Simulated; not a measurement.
**CrSBr: the spin model worked by hand**

The couplings of CrSBr come from one DFT run. What ordering temperature do they give in mean field, and can the program's values be reproduced by hand?

Calculated with an electronic-structure code; PBEsol with U = 3.5 eV on Cr d; plane-wave spin-polarised DFT, collinear, default PAW files, exchange couplings from one run's states.

In doubt: couplings from runs with rigid moments are approximate, which bears on exchange couplings and what follows from them.

## Step 1: Set-up

The structure is orthorhombic, space group Pmmn (No. 59). Conventional cell: a = 3.540 Å, b = 4.755 Å, c = 8.394 Å, α = 90.00°, β = 90.00°, γ = 90.00°. Nearest to Cr lie 4 S at 2.39 to 2.42 Å and 2 Br at 2.51 Å. S has 4 Cr at 2.39 to 2.42 Å nearest. Nearest to Br lie 2 Cr at 2.51 Å. Farther neighbours and most contacts between anions are not listed.

## Step 2: The couplings

input.yaml

```yaml
crystal:
  lattice:
    - [3.54045614, 0.0, 0.0]
    - [0.0, 4.75547185, 0.0]
    - [0.0, 0.0, 8.39404235]
  atoms:
    - { symbol: Cr, position: [0.5, 0.0, 0.8787434], spin: 2.9 }
    - { symbol: Cr, position: [0.0, 0.5, 0.1212566], spin: 2.9 }
    - { symbol: S, position: [0.5, 0.5, 0.92950143] }
    - { symbol: S, position: [0.0, 0.0, 0.07049857] }
    - { symbol: Br, position: [0.0, 0.0, 0.66595786] }
    - { symbol: Br, position: [0.5, 0.5, 0.33404214] }
magnetization:
  spin_polarized: true
kpoints:
  mp_grid: { grid: [10, 8, 4] }
  band_path:
    path:
      - [0.0, 0.0, 0.0]
      - [0.5, 0.0, 0.0]
      - [0.5, 0.5, 0.0]
      - [0.0, 0.5, 0.0]
      - [0.0, 0.0, 0.0]
      - [0.0, 0.0, 0.5]
      - [0.5, 0.0, 0.5]
    npoints: 11
hamiltonian:
  xc: pbesol
  hubbard:
    sites: [{ species: Cr, l: d, u_eff: 3.5, starting_ns: occupation_matrices }]
    projectors: ortho-atomic
scf:
  occupations: { method: fermi_dirac, width: 0.05 }
  lower_state_search: "off"
output:
  write_bands: true
  eigenstates:
    nscf_kmesh: { grid: [10, 8, 4] }
    top_band: c54
    exchange_couplings: { magnetic: [{ species: Cr }] }
checkpoint:
  read: ground.run
```

On the command line:

```
dft run input.yaml --threads 4 --pin off --max-ram 8192MiB --backend cpu --events-out ev --progress --plain --runs-dir out
```

Numbers of over 12 decimals in the logs are rounded to 6 here.

What it wrote:

```text
[...]
k-point 0 ↑: bands = [... 23 lower, 2.8878, 3.3731, 3.7121, 4.3302, 4.5874, 4.8505, 5.0683, 5.7020, ... 6 higher]
  k-point 1 ↑: bands = [... 23 lower, 3.0365, 3.4167, 3.6210, 4.1532, 4.6983, 4.7990, 5.0245, 5.5958, ... 6 higher]
  k-point 2 ↑: bands = [... 23 lower, 3.2051, 3.4620, 3.5369, 3.9218, 4.7460, 4.8639, 4.9161, 5.5452, ... 6 higher]
  k-point 89 ↓: bands = [... 23 lower, 3.8033, 8.4019, 8.4019, 8.8078, 8.8078, 9.0700, 9.0700, 9.5758, ... 6 higher]
Occupation matrices written to <dir>
[key lines of the parts left out:]
SCF converged after 12 iterations
Magnetization: 6.0000 μB (30.0000 up, 24.0000 down)
Free energy (F): -13941.358413 eV
Fermi energy:    5.279247 eV
```

Wall time 9.1 min (4 threads of Arm Neoverse V2, shared host); peak memory 2.4 GiB; 36 min of CPU time.

This run about the ferromagnetic state, at constrained moments, gave the couplings below. The convention is E = −Σ J_ij e_i·e_j over ordered pairs of unit vectors, so every pair counts twice and J > 0 favours parallel moments. The Cr atoms that carry the moments see the same couplings, so one of them stands for all; s is +1 for neighbours whose moment is parallel in this state and −1 for opposed ones.

| distance (Å) | neighbours z | s | J (meV) |
| --- | --- | --- | --- |
| 3.54 | 2 | +1 | 8.56 |
| 3.60 | 4 | +1 | 7.75 |
| 4.76 | 2 | +1 | 2.87 |

Shells beyond 4.76 Å are left out: from this cut on the running sum stays, over the next shells, within 2.5 % of the sum out to 11.9 Å, so closeness to the program's value is partly built in; the exercise shows the formula.

## Step 3: Mean-field temperature

Replace the neighbours of one spin by their thermal mean, ⟨e_j⟩ = s_j m ẑ. Since each pair enters the energy twice, the spin feels E = −h e_z with h = 2 J₀ m and J₀ = Σ z s J. A classical unit vector in this field has m = L(h/k_BT), and the Langevin function starts as L(x) ≈ x/3. A solution with m ≠ 0 first appears where 2 J₀/(3 k_BT) = 1.

| distance (Å) | z × s × J | term (meV) | running J₀ (meV) | 2 J₀/3k_B (K) |
| --- | --- | --- | --- | --- |
| 3.54 | 2 × (+1) × (8.56) | 17.1 | 17.1 | 132 |
| 3.60 | 4 × (+1) × (7.75) | 31 | 48.1 | 372 |
| 4.76 | 2 × (+1) × (2.87) | 5.74 | 53.9 | 417 |

With k_B = 0.08617 meV/K: T = 2 × 53.86 / (3 × 0.08617) = 417 K. The program, summing all shells, gives 419 K.

## Step 4: A check against total energies

The energy of a collinear order is −Σ z s J a spin, with the signs s of that order. Summed by program over every pair out to 11.9 Å, against the free energies of self-consistent runs at a smearing of 0.05 eV (meV a magnetic atom, above «ferro ++»; q in fractions of the reciprocal vectors of the smallest cell):

| typed order | from the couplings | self-consistent | largest moment (μB) |
| --- | --- | --- | --- |
| antiferro q=(0,1/2,0) +−+− | 43.6 | 42.4 | 2.94 |
| antiferro q=(1/2,0,0) +−+− | 66.5 | 64.4 | 2.89 |
| antiferro +− | 66.8 | 65.7 | 2.90 |
| antiferro q=(1/2,1/2,0) +−+− | 79.4 | 74.1 | 2.90 |

## Step 5: Results

| Quantity | Value |
| --- | --- |
| J₀ from the table | 53.9 meV |
| mean-field temperature by hand | 417 K |
| mean-field temperature of the program | 419 K |

What this shows: The table gives J₀ = 53.9 meV and a mean-field temperature of 417 K, 0.45 % from the program's value. Summed by distance, the neighbours at 3.60 Å support the order most, with 31 meV. The couplings miss the energies of the other orders by up to 7 %; leaving out the last 1 Å of pairs moves the sums by up to 0.0144 meV. Couplings as large as those listed do not join the spins in all three directions, so the real order hangs on weaker ones, and an isotropic model of layers or chains alone would not order above 0 K. Fluctuations lower the estimate: 180 K by Tyablikov, against 419 K in mean field. The measured 132 K (Neel temperature from muon spin relaxation; “Dynamic Magnetic Crossover at the Origin of the Hidden-Order in van der Waals Antiferromagnet CrSBr” (2022, arxiv:2203.11785)) is not set against the computed temperatures: the state computed is of another kind than the measured one, or its couplings lead away from it.

Caveats: In sibling runs with other settings (the kind of rotation; 1 of 1 at rigid moments) this order has 327 K in mean field. This exercise is set only for crystals whose listed pairs give the program's mean-field value within 4 %, so that agreement is no test of the method. Temperatures are for classical spins of fixed length. The cell is a computed entry of a database, at its computed volume; whether it is the phase that this substance takes at low temperature was not checked, so the results belong to this structure alone. Left out of this account: 4 Monte Carlo runs that failed a check (kept pairs that miss the full mean field or do not join the spins in all directions, a cold end out of equilibrium, or a doubtful anisotropy). The program's own search for lower states was off in the run that this rests on.

[Logs and program files are shortened in this print: banners, set-up blocks, solver, clock and traceback lines can be left out without a mark of their own.]

[Logs are printed without paths, hosts, clocks, repeated set-up lines and the standing remarks that a program may print on its own settings, such as how far it seeks lower states.]

[Hosts, paths, dates, database ids (printed as entryN), source tags and the programs' standing remarks are cut or masked in the printed files.]

[Where a cell is said to come from a database of computed structures, the database is the Materials Project.]
